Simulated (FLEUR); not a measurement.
**BeCo: cost and accuracy of all numerical settings together**

Wanted: the cheapest choice of all numerical settings together that holds the magnetic results of BeCo.

Program: FLEUR MaX-R8.1. Level of theory: PBE; all-electron FLAPW, Dirac cores, scalar-relativistic bands. Results are calculated unless marked as measured.

## Step 1: Set-up

The structure is cubic, space group Pm-3m (No. 221). The conventional cell has a = 2.606 Å, b = 2.606 Å, c = 2.606 Å, α = 90.00°, β = 90.00°, γ = 90.00°. Nearest to Be lie 8 Co at 2.26 Å. Co has 8 Be at 2.26 Å nearest. Farther neighbours are not listed.

Coordinates:

```xyz
2
Lattice="2.6060 0.0000 0.0000 0.0000 2.6060 0.0000 0.0000 0.0000 2.6060" Properties=species:S:1:pos:R:3 pbc="T T T"
Be    0.0000    0.0000    0.0000
Co    1.3030    1.3030    1.3030
```

## Step 2: Rung 1 (Kmax 2.6 1/bohr, mesh 4×4×4), start ferro +

Kmax, the angular cutoffs and the mesh rise along the ladder, not all at every rung.

inpgen writes inp.xml from crystal.txt; cutoffs, mixing, functional, smearing and local orbitals are then set in the file. The k list default-1 (kpts.xml, not shown) is a Γ-centred 4×4×4 mesh; where the ranks do not divide the number of points, some are split in two of half the weight.

Input file inp.xml:

```
<?xml version="1.0" encoding="UTF-8" standalone="no"?>
<fleurInput fleurInputVersion="0.39">
   <comment>
      BeCo
   </comment>
   <calculationSetup>
      <cutoffs Kmax="2.6" Gmax="7.8" GmaxXC="7.8" numbands="0"/>
      <scfLoop itmax="90" minDistance="0.00002" maxIterBroyd="15" imix="Anderson" alpha="0.05" precondParam="0.0" spinf="2.0" sdNocoIR="T"/>
      <coreElectrons ctail="T" frcor="F" kcrel="0" coretail_lmax="0"/>
      <xcFunctional name="pbe" relativisticCorrections="F"/>
      <magnetism jspins="2"/>
      <soc l_soc="F" theta="0.0" phi="0.0" spav="F"/>
      <expertModes spex="0" secvar="F"/>
      <geometryOptimization l_f="F" forcealpha="1.0" forcemix="BFGS" epsdisp="0.00001" epsforce="0.00001"/>
      <ldaU l_linMix="F" mixParam="0.05" spinf="1.0"/>
   </calculationSetup>
   <cell>
      <bzIntegration valenceElectrons="19.0" mode="hist" fermiSmearingEnergy="0.00183747">
         <kPointListSelection listName="default-1"/>
         <xi:include xmlns:xi="http://www.w3.org/2001/XInclude" href="kpts.xml"> </xi:include>
      </bzIntegration>
      <xi:include xmlns:xi="http://www.w3.org/2001/XInclude" href="sym.xml"> </xi:include>
      <bulkLattice scale="1.0">
         <bravaisMatrix>
            <row-1>    4.9246262807075993     0.0000000000000000     0.0000000000000000</row-1>
            <row-2>    0.0000000000000000     4.9246262807075993     0.0000000000000000</row-2>
            <row-3>    0.0000000000000000     0.0000000000000000     4.9246262807075993</row-3>
         </bravaisMatrix>
      </bulkLattice>
   </cell>
   <atomSpecies>
      <species name="Beryllium (Be)" element="Be" atomicNumber="4">
         <mtSphere radius="1.5" gridPoints="497" logIncrement="0.02"/>
         <atomicCutoffs lmax="6" lnonsphr="4"/>
         <electronConfig flipSpins="F">
            <coreConfig>(1s1/2)</coreConfig>
            <valenceConfig>(2s1/2)</valenceConfig>
         </electronConfig>
         <energyParameters s="2" p="2" d="3" f="4"/>
      </species>
      <species name="Cobalt (Co2.001" element="Co" atomicNumber="27">
         <mtSphere radius="2.4" gridPoints="793" logIncrement="0.015"/>
         <atomicCutoffs lmax="6" lnonsphr="4"/>
         <electronConfig flipSpins="F">
            <coreConfig>(1s1/2) (2s1/2) (2p1/2) (2p3/2)</coreConfig>
            <valenceConfig>(3s1/2) (3p1/2) (3p3/2) (4s1/2) (3d3/2) (3d5/2)</valenceConfig>
            <stateOccupation state="(3d3/2)" spinUp="1.5005" spinDown="1.2995"/>
            <stateOccupation state="(3d5/2)" spinUp="3.0" spinDown="1.2"/>
         </electronConfig>
         <energyParameters s="4" p="4" d="3" f="4"/>
         <lo type="SCLO" l="0" n="3" eDeriv="0"/>
         <lo type="SCLO" l="1" n="3" eDeriv="0"/>
      </species>
   </atomSpecies>
   <atomGroups>
      <atomGroup species="Beryllium (Be)">
         <relPos label="                   1">.0000000000 .0000000000 .0000000000</relPos>
         <force calculate="T" relaxXYZ="TTT"/>
      </atomGroup>
      <atomGroup species="Cobalt (Co2.001">
         <relPos label="                   2">1.000/2.000 1.000/2.000 1.000/2.000</relPos>
         <force calculate="T" relaxXYZ="TTT"/>
      </atomGroup>
   </atomGroups>
   <output dos="F" band="F" slice="F">
      <bandDOS minEnergy="-.5*Htr" maxEnergy="0.5*Htr" sigma="0.015" storeEVData="T"/>
      <plotting iplot="0" polar="F">
         <plot TwoD="T" vec1="  1.0  0.0  0.0" vec2="  0.0  1.0  0.0" vec3="  0.0  0.0  1.0" zero="  0.0  0.0  0.0" file="plot"/>
      </plotting>
      <moessbauerParams electricFieldGradient="F" isomerShift="F" coreHyperfine="F" valenceHyperfine="F"/>
   </output>
</fleurInput>
```

Input file crystal.txt:

```
BeCo
&input film=F cartesian=F /
2.60600000000  0.00000000000  0.00000000000
0.00000000000  2.60600000000  0.00000000000
0.00000000000  0.00000000000  2.60600000000
1.8897261246
1.0 1.0 1.0

2
4 0.00000000000  0.00000000000  0.00000000000
27 0.50000000000  0.50000000000  0.50000000000 : 2.001

&kpt div1=4 div2=4 div3=4 gamma=T /
```

Launch:

```
$ OMP_NUM_THREADS=1 inpgen -f crystal.txt > inpgen.log  # inp.xml is then edited as shown
$ OMP_NUM_THREADS=1 mpirun -n 4 fleur_MPI > fleur.log
```

The log of the run:

```text
Welcome to FLEUR        (www.flapw.de)
      MaX-Release 8.1          (www.max-centre.eu)

 ========== k-point set info ==========
 Selected k-point list: default-1
 k-point list type: mesh
 0 x 0 x 0
 Number of k points: 12

 ------------Calculation Setup---------------------------
 Number of MPI-tasks      :            4
 Number of PE/node        :            4
 Number of OMP-threads    :            1
 k-points in parallel     :            4
 pe's per k-point         :            1
 No of k-point loops      :            3
 Eigenvalue solver        :       lapack
 Number of basis functions:           52
 Approximate size of matrices (H+S) per k-point:         0.000 GB
 --------------------------------------------------------
Nuclear radius smaller than smallest radial mesh point for atom type 1 -- skipping its core isomer shift
 Iteration:     1   Distance:      24.55367362 me/bohr^3
Nuclear radius smaller than smallest radial mesh point for atom type 1 -- skipping its core isomer shift
 Iteration:     2   Distance:      24.49286867 me/bohr^3
Nuclear radius smaller than smallest radial mesh point for atom type 1 -- skipping its core isomer shift
 Iteration:     3   Distance:      27.64856923 me/bohr^3
Nuclear radius smaller than smallest radial mesh point for atom type 1 -- skipping its core isomer shift
 Iteration:     4   Distance:      30.52577680 me/bohr^3
Nuclear radius smaller than smallest radial mesh point for atom type 1 -- skipping its core isomer shift
 Iteration:     5   Distance:       7.94942516 me/bohr^3
Nuclear radius smaller than smallest radial mesh point for atom type 1 -- skipping its core isomer shift
 Iteration:     6   Distance:       7.94823435 me/bohr^3
Nuclear radius smaller than smallest radial mesh point for atom type 1 -- skipping its core isomer shift
 Iteration:     7   Distance:       6.04199096 me/bohr^3
Nuclear radius smaller than smallest radial mesh point for atom type 1 -- skipping its core isomer shift
 Iteration:     8   Distance:       5.18562082 me/bohr^3
Nuclear radius smaller than smallest radial mesh point for atom type 1 -- skipping its core isomer shift
 Iteration:     9   Distance:       2.62938551 me/bohr^3
Nuclear radius smaller than smallest radial mesh point for atom type 1 -- skipping its core isomer shift
 Iteration:    10   Distance:       6.48342258 me/bohr^3
Nuclear radius smaller than smallest radial mesh point for atom type 1 -- skipping its core isomer shift
 Iteration:    11   Distance:       2.66098359 me/bohr^3
Nuclear radius smaller than smallest radial mesh point for atom type 1 -- skipping its core isomer shift
 Iteration:    12   Distance:       2.73216741 me/bohr^3
Nuclear radius smaller than smallest radial mesh point for atom type 1 -- skipping its core isomer shift
 Iteration:    13   Distance:       3.11523206 me/bohr^3
Nuclear radius smaller than smallest radial mesh point for atom type 1 -- skipping its core isomer shift
 Iteration:    14   Distance:       5.79711757 me/bohr^3
Nuclear radius smaller than smallest radial mesh point for atom type 1 -- skipping its core isomer shift
 Iteration:    15   Distance:       0.90244834 me/bohr^3
Nuclear radius smaller than smallest radial mesh point for atom type 1 -- skipping its core isomer shift
 Iteration:    16   Distance:       0.86631571 me/bohr^3
Nuclear radius smaller than smallest radial mesh point for atom type 1 -- skipping its core isomer shift
 Iteration:    17   Distance:       0.69992216 me/bohr^3
Nuclear radius smaller than smallest radial mesh point for atom type 1 -- skipping its core isomer shift
 Iteration:    18   Distance:       0.13300811 me/bohr^3
Nuclear radius smaller than smallest radial mesh point for atom type 1 -- skipping its core isomer shift
 Iteration:    19   Distance:       0.11203746 me/bohr^3
Nuclear radius smaller than smallest radial mesh point for atom type 1 -- skipping its core isomer shift
 Iteration:    20   Distance:       0.10460302 me/bohr^3
Nuclear radius smaller than smallest radial mesh point for atom type 1 -- skipping its core isomer shift
 Iteration:    21   Distance:       0.05566029 me/bohr^3
Nuclear radius smaller than smallest radial mesh point for atom type 1 -- skipping its core isomer shift
 Iteration:    22   Distance:       0.08989530 me/bohr^3
Nuclear radius smaller than smallest radial mesh point for atom type 1 -- skipping its core isomer shift
 Iteration:    23   Distance:       0.01792517 me/bohr^3
Nuclear radius smaller than smallest radial mesh point for atom type 1 -- skipping its core isomer shift
 Iteration:    24   Distance:       0.02308185 me/bohr^3
Nuclear radius smaller than smallest radial mesh point for atom type 1 -- skipping its core isomer shift
 Iteration:    25   Distance:       0.00361998 me/bohr^3
Nuclear radius smaller than smallest radial mesh point for atom type 1 -- skipping its core isomer shift
 Iteration:    26   Distance:       0.00541500 me/bohr^3
Nuclear radius smaller than smallest radial mesh point for atom type 1 -- skipping its core isomer shift
 Iteration:    27   Distance:       0.00014539 me/bohr^3
Nuclear radius smaller than smallest radial mesh point for atom type 1 -- skipping its core isomer shift
 Iteration:    28   Distance:       0.00002161 me/bohr^3
Nuclear radius smaller than smallest radial mesh point for atom type 1 -- skipping its core isomer shift
 Iteration:    29   Distance:       0.00000792 me/bohr^3

 ********************************************************************
 Run finished successfully
 Stop message:
   all done
 ********************************************************************

--- out.xml (last complete iteration) ---
<iteration numberForCurrentRun="   29" overallNumber="   29">
         [... left out ...]
         <bandgap value="0.1660102474" units="eV"/>
         <sumValenceSingleParticleEnergies value="-15.5902628490" units="Htr"/>
         <FermiEnergy value="0.2679666097" units="Htr"/>
         <valenceDensity>
            <mtCharges spin="1">
               <mtCharge atomType="1" total="0.2192376" s="0.0878269" p="0.1242881" d="0.0054532" f="0.0013023"/>
               <mtCharge atomType="2" total="8.2774811" s="1.2419128" p="3.2686153" d="3.7489366" f="0.0122883"/>
            </mtCharges>
            <mtCharges spin="2">
               <mtCharge atomType="1" total="0.2192375" s="0.0878269" p="0.1242881" d="0.0054532" f="0.0013023"/>
               <mtCharge atomType="2" total="8.2774833" s="1.2419128" p="3.2686152" d="3.7489389" f="0.0122883"/>
            </mtCharges>
            <spinDependentCharge spin="1" total="9.4999990" interstitial="1.0032804" mtSpheres="8.4967187"/>
            <spinDependentCharge spin="2" total="9.5000010" interstitial="1.0032802" mtSpheres="8.4967208"/>
            <totalCharge value="19.0000000000"/>
         </valenceDensity>
         [... left out ...]
         <magneticMomentsInMTSpheres units="muBohr">
            <globalMagMoment atomType="1" vec="0.00000   0.00000   0.00000"/>
            <localMagMoment atomType="1" vec="0.00000   0.00000   0.00000"/>
            <globalMagMoment atomType="2" vec="0.00000   0.00000   0.00000"/>
            <localMagMoment atomType="2" vec="0.00000   0.00000   0.00000"/>
         </magneticMomentsInMTSpheres>
         [... left out ...]
         <totalEnergy value="    -1408.1902273542" units="Htr">
            <sumOfEigenvalues value="     -810.8222381302">
               <coreElectrons value="-795.2319752812"/>
               <valenceElectrons value="-15.5902628490"/>
            </sumOfEigenvalues>
            <densityCoulombPotentialIntegral value="-2158.2540090399"/>
            <densityEffectivePotentialIntegral value="-2239.4722482932"/>
            <chargeDenXCDenIntegral value="-62.5808972064"/>
            <FockExchangeEnergyValence value="0.0000000000"/>
            <FockExchangeEnergyCore value="0.0000000000"/>
         [... left out ...]
            <tkbTimesEntropy value="0.0003488312"/>
            <freeEnergy value="-1408.1905761853"/>
            <extrapolationTo0K value="-1408.1904017698"/>
         </totalEnergy>
         <densityConvergence units="me/bohr^3">
            <chargeDensity spin="1" distance="0.0000033740"/>
            <chargeDensity spin="2" distance="0.0000047476"/>
            <overallChargeDensity distance="0.0000022505"/>
            <spinDensity distance="0.0000079236"/>
         </densityConvergence>
      </iteration>
```

Elapsed: 5.5 s, on 4 MPI ranks of Intel Xeon Platinum 8488C (Sapphire Rapids), shared host; peak memory 0.19 GiB; 20 s of CPU time.

Numbers from this step:

```yaml
free_energy: -38318.8177 eV
program_s_band_gap_on_this_mesh_in_a_metal_only_a_level_spacing: 0.1660 eV
final_state: non-magnetic
```

After 29 cycles the seed has died away: no moment is left.

## Step 3: Rung 1 (Kmax 2.6 1/bohr, mesh 2×4×4), start antiferro q=(1/2,1/2,1/2) +-

The second start gives the energy difference between the two end states, the quantity that is followed up the ladder. Its q is in fractions of the primitive cell's reciprocal vectors.

The k list default-1 (kpts.xml, not shown) is a Γ-centred 2×4×4 mesh.

inp.xml: that of step 2 with these lines changed.

```diff
@@ -17,3 +17,3 @@
    <cell>
-      <bzIntegration valenceElectrons="19.0" mode="hist" fermiSmearingEnergy="0.00183747">
+      <bzIntegration valenceElectrons="38.0" mode="hist" fermiSmearingEnergy="0.00183747">
          <kPointListSelection listName="default-1"/>
@@ -24,5 +24,5 @@
          <bravaisMatrix>
-            <row-1>    4.9246262807075993     0.0000000000000000     0.0000000000000000</row-1>
-            <row-2>    0.0000000000000000     4.9246262807075993     0.0000000000000000</row-2>
-            <row-3>    0.0000000000000000     0.0000000000000000     4.9246262807075993</row-3>
+            <row-1>    9.8492525614151987     0.0000000000000000     0.0000000000000000</row-1>
+            <row-2>    4.9246262807075993     4.9246262807075993     0.0000000000000000</row-2>
+            <row-3>    4.9246262807075993     0.0000000000000000     4.9246262807075993</row-3>
          </bravaisMatrix>
@@ -53,2 +53,15 @@
       </species>
+      <species name="Cobalt (Co-2.001" element="Co" atomicNumber="27">
+         <mtSphere radius="2.4" gridPoints="793" logIncrement="0.015"/>
+         <atomicCutoffs lmax="6" lnonsphr="4"/>
+         <electronConfig flipSpins="F">
+            <coreConfig>(1s1/2) (2s1/2) (2p1/2) (2p3/2)</coreConfig>
+            <valenceConfig>(3s1/2) (3p1/2) (3p3/2) (4s1/2) (3d3/2) (3d5/2)</valenceConfig>
+            <stateOccupation state="(3d3/2)" spinUp="1.2995" spinDown="1.5005"/>
+            <stateOccupation state="(3d5/2)" spinUp="1.2" spinDown="3.0"/>
+         </electronConfig>
+         <energyParameters s="4" p="4" d="3" f="4"/>
+         <lo type="SCLO" l="0" n="3" eDeriv="0"/>
+         <lo type="SCLO" l="1" n="3" eDeriv="0"/>
+      </species>
    </atomSpecies>
@@ -56,3 +69,4 @@
       <atomGroup species="Beryllium (Be)">
-         <relPos label="                   1">.0000000000 .0000000000 .0000000000</relPos>
+         <relPos label="                   1">-1.000/4.000 .0000000000 .0000000000</relPos>
+         <relPos label="                   2">1.000/4.000 .0000000000 .0000000000</relPos>
          <force calculate="T" relaxXYZ="TTT"/>
@@ -60,3 +74,7 @@
       <atomGroup species="Cobalt (Co2.001">
-         <relPos label="                   2">1.000/2.000 1.000/2.000 1.000/2.000</relPos>
+         <relPos label="                   3">1.000/2.000 1.000/2.000 1.000/2.000</relPos>
+         <force calculate="T" relaxXYZ="TTT"/>
+      </atomGroup>
+      <atomGroup species="Cobalt (Co-2.001">
+         <relPos label="                   4">.0000000000 1.000/2.000 1.000/2.000</relPos>
          <force calculate="T" relaxXYZ="TTT"/>
```

Input file crystal.txt:

```
BeCo
&input film=F cartesian=F /
5.21200000000  0.00000000000  0.00000000000
2.60600000000  2.60600000000  0.00000000000
2.60600000000  0.00000000000  2.60600000000
1.8897261246
1.0 1.0 1.0

4
4 0.00000000000  0.00000000000  0.00000000000
4 0.50000000000  0.00000000000  0.00000000000
27 0.75000000000  0.50000000000  0.50000000000 : 2.001
27 0.25000000000  0.50000000000  0.50000000000 : -2.001

&kpt div1=2 div2=4 div3=4 gamma=T /
```

The log of the run:

```text
[banner, memory and clock lines left out]
Welcome to FLEUR        (www.flapw.de)
      MaX-Release 8.1          (www.max-centre.eu)

 ========== k-point set info ==========
 Selected k-point list: default-1
 k-point list type: mesh
 0 x 0 x 0
 Number of k points: 12

 [... set-up left out ...]
 Iteration:     1   Distance:      27.61112984 me/bohr^3
Nuclear radius smaller than smallest radial mesh point for atom type 1 -- skipping its core isomer shift
 Iteration:     2   Distance:      27.10827012 me/bohr^3
Nuclear radius smaller than smallest radial mesh point for atom type 1 -- skipping its core isomer shift
 Iteration:     3   Distance:      25.02946756 me/bohr^3
Nuclear radius smaller than smallest radial mesh point for atom type 1 -- skipping its core isomer shift
 Iteration:     4   Distance:       9.59253014 me/bohr^3
Nuclear radius smaller than smallest radial mesh point for atom type 1 -- skipping its core isomer shift
 Iteration:     5   Distance:       9.76578343 me/bohr^3
Nuclear radius smaller than smallest radial mesh point for atom type 1 -- skipping its core isomer shift
 Iteration:     6   Distance:      10.31084745 me/bohr^3
Nuclear radius smaller than smallest radial mesh point for atom type 1 -- skipping its core isomer shift
 Iteration:     7   Distance:       2.95738563 me/bohr^3
Nuclear radius smaller than smallest radial mesh point for atom type 1 -- skipping its core isomer shift
 Iteration:     8   Distance:       2.33660197 me/bohr^3
Nuclear radius smaller than smallest radial mesh point for atom type 1 -- skipping its core isomer shift
[... lines left out ...]
Nuclear radius smaller than smallest radial mesh point for atom type 1 -- skipping its core isomer shift
 Iteration:    19   Distance:       0.01140521 me/bohr^3
[...]
Nuclear radius smaller than smallest radial mesh point for atom type 1 -- skipping its core isomer shift
 Iteration:    22   Distance:       0.00020575 me/bohr^3
Nuclear radius smaller than smallest radial mesh point for atom type 1 -- skipping its core isomer shift
 Iteration:    23   Distance:       0.00004183 me/bohr^3
Nuclear radius smaller than smallest radial mesh point for atom type 1 -- skipping its core isomer shift
 Iteration:    24   Distance:       0.00000974 me/bohr^3

 ********************************************************************
 Run finished successfully
 Stop message:
   all done
 ********************************************************************

--- out.xml (last complete iteration) ---
<iteration numberForCurrentRun="   24" overallNumber="   24">
         [... left out ...]
         <bandgap value="0.0000149327" units="eV"/>
         <sumValenceSingleParticleEnergies value="-31.1807608465" units="Htr"/>
         <FermiEnergy value="0.2679642898" units="Htr"/>
         [... left out ...]
         <magneticMomentsInMTSpheres units="muBohr">
            <globalMagMoment atomType="1" vec="0.00000   0.00000   0.00000"/>
            <globalMagMoment atomType="2" vec="0.00000   0.00000   0.00000"/>
            <globalMagMoment atomType="3" vec="0.00000   0.00000   0.00000"/>
         </magneticMomentsInMTSpheres>
         [... left out ...]
         <totalEnergy value="    -2816.3804652511" units="Htr">
            <sumOfEigenvalues value="    -1621.6448305089">
               <coreElectrons value="-1590.4640696623"/>
               <valenceElectrons value="-31.1807608465"/>
            </sumOfEigenvalues>
         [... left out ...]
            <freeEnergy value="-2816.3811587918"/>
            <extrapolationTo0K value="-2816.3808120214"/>
         </totalEnergy>
         <densityConvergence units="me/bohr^3">
            <chargeDensity spin="1" distance="0.0000064341"/>
            <chargeDensity spin="2" distance="0.0000064823"/>
            <overallChargeDensity distance="0.0000097398"/>
            <spinDensity distance="0.0000084837"/>
         </densityConvergence>
      </iteration>
```

The job ended after 6.5 s (4 MPI ranks; peak memory 0.21 GiB; 25 s of CPU time).

The spin moment in the muffin-tin sphere vanishes on all atoms.

This step gave:

| Property | Result |
| --- | --- |
| free energy | -76637.6355 eV |
| program's band gap on this mesh (in a metal only a level spacing) | 1.49e-5 eV |
| final state | non-magnetic |

This start lies -0.1 meV a seeded atom from the first; its moments have collapsed.

(Part 1 of 3 ends here.)

[Logs and program files are shortened in this print: banners, set-up blocks, solver, clock and traceback lines can be left out without a mark of their own.]

[Logs are printed without paths, hosts, clocks, repeated set-up lines and the standing remarks that a program may print on its own settings, such as how far it seeks lower states.]

[Hosts, paths, dates, database ids (printed as entryN), source tags and the programs' standing remarks are cut or masked in the printed files.]

[Where a cell is said to come from a database of computed structures, the database is the Materials Project.]
